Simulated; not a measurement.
# Interstitial hydrogen in fcc aluminium: attempt frequency, zero-point shift and tunnelling factor for the tetrahedral-to-octahedral hop

How fast hydrogen moves through aluminium bears on embrittlement, on the blistering of castings and on permeation through barrier layers. A barrier height alone gives no rate: a prefactor is needed, and for so light an atom also an estimate of the quantum effects. Both can be had from three vibrations of the hydrogen atom at the minimum and three at the saddle. The unstable one can also be estimated from the energies along the path, which tests whether the two calculations describe the same barrier top. The first attempt below contains an error in the prefactor, which a check exposes and which is then corrected.

## The rate law

Transition-state theory counts the thermal flux through a surface that cuts the path at the saddle:

Γ = (k_BT/h) (Z‡/Z) exp(−E_b/k_BT)

Z belongs to the minimum and Z‡ to the dividing surface. It is assumed that every crossing leads to a completed hop, and that the vibrations are harmonic. A classical oscillator has Z = k_BT/hν. The temperature then cancels from the prefactor, which becomes Vineyard's frequency:

ν* = Πν_i / Πν′_j

There are three frequencies above the line and two below. Only the hydrogen atom was displaced to obtain them. Both force-constant calculations, at the minimum and at the saddle, carry a warning: the grid on which the density functional is evaluated is coarser than advised for finite displacements. All six frequencies may therefore contain a grid error, whose size is not tested here.

| quantity | symbol | value | unit | origin |
| --- | --- | --- | --- | --- |
| mode 1 of the H atom at the minimum | ν~_1 | 949.0 | cm⁻¹ | computed [1] |
| mode 2 of the H atom at the minimum | ν~_2 | 949.0 | cm⁻¹ | computed [1] |
| mode 3 of the H atom at the minimum | ν~_3 | 949.0 | cm⁻¹ | computed [1] |
| size of the imaginary mode at the saddle | ∣ν~^‡∣ | 354.6 | cm⁻¹ | computed [1] |
| first real mode at the saddle | ν~'_1 | 1129 | cm⁻¹ | computed [1] |
| second real mode at the saddle | ν~'_2 | 1131 | cm⁻¹ | computed [1] |
| barrier (climbing image) | E_b | 0.2118 | eV | computed [2] |
| mass of H | M | 1.008 | u | tabulated atomic mass |
| temperature | T | 400 | K | chosen condition |
| path length from the image before the top | h_1 | 0.4439 | Å | computed [2] |
| energy drop to it | δ_1 | 0.08873 | eV | computed [2] |
| path length to the image behind the top | h_2 | 0.4415 | Å | computed [2] |
| energy drop to it | δ_2 | 0.05637 | eV | computed [2] |

[1] Computed: unnamed code, plane-wave PAW DFT, r2SCAN; finite-displacement force constants of the moving atom alone.

[2] Computed: unnamed code, plane-wave PAW DFT, r2SCAN; nudged elastic band between two relaxed defect structures at fixed charge.

Constants: 0.029979 THz per cm⁻¹; 0.12398 meV per cm⁻¹; hc/k_B = 1.4388 K per cm⁻¹; k_B = 8.6173×10⁻⁵ eV/K; c = 2.9979×10⁸ m/s; e = 1.6022×10⁻¹⁹ C; u = 1.6605×10⁻²⁷ kg.

The three equal modes at the minimum reflect the cubic symmetry of the tetrahedral site. The near-equal pair at the saddle belongs to motion at right angles to the path, which runs along a threefold axis.

## The attempt frequency, first attempt

The denominator needs two saddle frequencies. We take one for motion along the path, 354.6 cm⁻¹, and one for motion across it, 1131 cm⁻¹:

ν* = 949.0 × 949.0 × 949.0 / (354.6 × 1131) × 0.029979 THz = 63.9 THz

The unit is right, so the check must come from a limiting case. Let the top of the barrier become flatter while its height and the transverse modes stay as they are. The frequency 354.6 cm⁻¹ then goes to zero and ν* grows without limit. Yet the classical flux through the dividing surface depends on the energy at that surface, not on how sharply the energy falls away on either side. The result cannot be right.

The fault lies in the choice of modes. Motion along the path has already been integrated out as a flux, which gave the factor k_BT/h. The dividing surface contains only the two transverse motions, and both belong in the denominator:

ν* = 949.0 × 949.0 × 949.0 / (1129 × 1131) × 0.029979 THz = 20.1 THz

If all the frequencies were wrong by a common factor, ν* would change by that same factor.

The classical rate through one window, at k_BT = 8.6173×10⁻⁵ × 400 = 0.03447 eV, is

Γ_cl = 20.1×10¹² × exp(−0.2118/0.03447) = 4.31×10¹⁰ s⁻¹

## Zero-point energy and the quantum prefactor

The change of zero-point energy from minimum to saddle is

ΔE_ZP = ½ × (1129 + 1131 − 949.0 − 949.0 − 949.0) × 0.12398 meV = −36.4 meV

The two transverse modes at the saddle are stiffer than the modes at the minimum, which raises the saddle by roughly 22 meV. The loss of one vibration to the reaction coordinate lowers it by roughly 59 meV and prevails. In the low-temperature limit the barrier of 0.2118 eV thus falls to about 0.18 eV.

At 400 K the full quantum partition function, Z = Π 1/[2 sinh(hν/2k_BT)], is needed. With

β = hc/2k_BT = 1.4388/(2 × 400) = 0.001799 cm

the ratio of quantum to classical prefactor is

f_q = Π[sinh(βν̃_i)/βν̃_i] / Π[sinh(βν̃′_j)/βν̃′_j]

The saddle part is 14.08/4.133 = 3.407, so

f_q = [sinh(0.001799 × 949.0)/(0.001799 × 949.0)]³ / 3.407 = 1.12

This is far less than the factor of nearly 3 that exp(−ΔE_ZP/k_BT) suggests. In the low-temperature limit each Z tends to exp(−hν/2k_BT), and the prefactor that goes with the shifted barrier is k_BT/h, about 8 THz here, not ν*. The smaller prefactor takes back most of the gain. Using f_q and the shifted barrier together would count the zero-point energy twice.

## Tunnelling

Wigner's first correction needs hν‡/k_BT = 2 × 0.001799 × 354.6 = 1.276, which is within its range of validity, up to about two:

f_W = 1 + 1.276²/24 = 1.07

Below roughly 250 K that range is left, and a fuller treatment of tunnelling is required.

## The unstable mode from the path

A parabola through the top image and its two neighbours has curvature −κ, with

κ = 2(δ₁/h₁ + δ₂/h₂)/(h₁ + h₂)

κ = 2 × (0.08873/0.4439 + 0.05637/0.4415)/(0.4439 + 0.4415) = 2 × 0.3276/0.8854 = 0.740 eV/Å²

With the mass of hydrogen, and κ converted to SI units,

κ/M = 0.740 × 1.6022×10⁻¹⁹ / (10⁻²⁰ × 1.008 × 1.6605×10⁻²⁷) = 7.084×10²⁷ s⁻²

|ν̃‡_path| = √(7.084×10²⁷) / (2π × 2.9979×10⁸ × 100) = 447 cm⁻¹

| quantity | model | reference value | unit | model less reference |
| --- | --- | --- | --- | --- |
| unstable mode: path curvature against the force constants of the moving atom at the saddle | 447 | 355 (a) | cm⁻¹ | +92.0 (+26 %) |

(a) Full calculation, as in [1].

## Why the two values differ

The reference is another result from the same density functional, so this tests consistency, not accuracy. The path value is 26 % too high for agreement. Since both conversions use the mass of hydrogen and ν varies as √κ, the curvatures differ by about 60 %.

Part of this is expected. For any displacement x of all the atoms, the unstable mode of the full crystal satisfies

(2πν‡)² = maximum of (−xᵀKx) / Σm_i x_i²

where K is the matrix of force constants. Holding the host fixed restricts x and can only lower the maximum, so the force-constant value is a lower bound, provided the force constants themselves are exact. The path leaves the saddle along the direction of greatest downward curvature, and hydrogen is the lightest atom present. The true path curvature divided by the mass of hydrogen is therefore an upper bound. The order of the two results is the one this argument demands of exact values. It does not say how large the gap should be.

The full mode may well lie nearer the lower bound. If aluminium atoms, about 27 times heavier, carry a share s of the squared path element, the effective mass is about M(1 + 26s). A share of only two hundredths adds half to the mass and offsets most of the extra curvature.

The image spacing blurs the upper bound. The unequal drops at nearly equal distances show that the profile is not a parabola. A profile that flattens towards its minima makes the three-point κ too small, so this error probably hides part of the difference instead of causing it.

The coarse grid blurs the lower bound. The unstable mode has the smallest curvature of the three at the saddle, so a given error in the force constants changes it by the largest fraction. Neither the size nor the sign of that error is known here: it may have widened the gap or narrowed it. The displacements would have to be repeated on a finer grid before the 26 % could be put down to the host.

## What this says of hydrogen in aluminium

The attempt frequency is 20.1 THz, the zero-point shift −36.4 meV and the tunnelling factor 1.07 at 400 K. All three rest on frequencies from a grid coarser than advised. The unstable modes agree in order of size, but not as two measures of one quantity. A host that yields as hydrogen passes would give a difference of this sign, since the aluminium atoms would help to shape the barrier yet be too heavy to share fully in the fast motion over its top. How much of the difference comes from this, and how much from the grid, the two values cannot tell.

For the rate at 400 K this difference hardly matters. The path value would raise the tunnelling correction from about 7 % to about 11 %, and the two quantum factors together add only about a fifth to the classical rate. The barrier matters far more: an error of 0.03 eV, quite possible for a density functional and a cell in which hydrogen strains against its own images, changes the rate by a factor of more than two. Two further uncertainties lie in the prefactor: the host's entropy change, absent from ν* because only hydrogen was displaced, and the grid error in the frequencies, which need not be the same for every mode.

Wall times in the study that this comes from, which may hold more runs than are used here (r2SCAN, Al32H, 33 atoms, k-mesh 3×3×3, cutoff 500 eV), all on 4 threads of Arm Neoverse V1, shared host:

| run | runs | wall time |
| --- | --- | --- |
| relaxation of atoms | 2 | 22 to 31 s each |
| nudged elastic band | 1 | 9 min |
| phonons of some atoms | 2 | 62 s to 6.4 min each |

[Starting structures of one or more of these runs were taken from the Crystallography Open Database.]
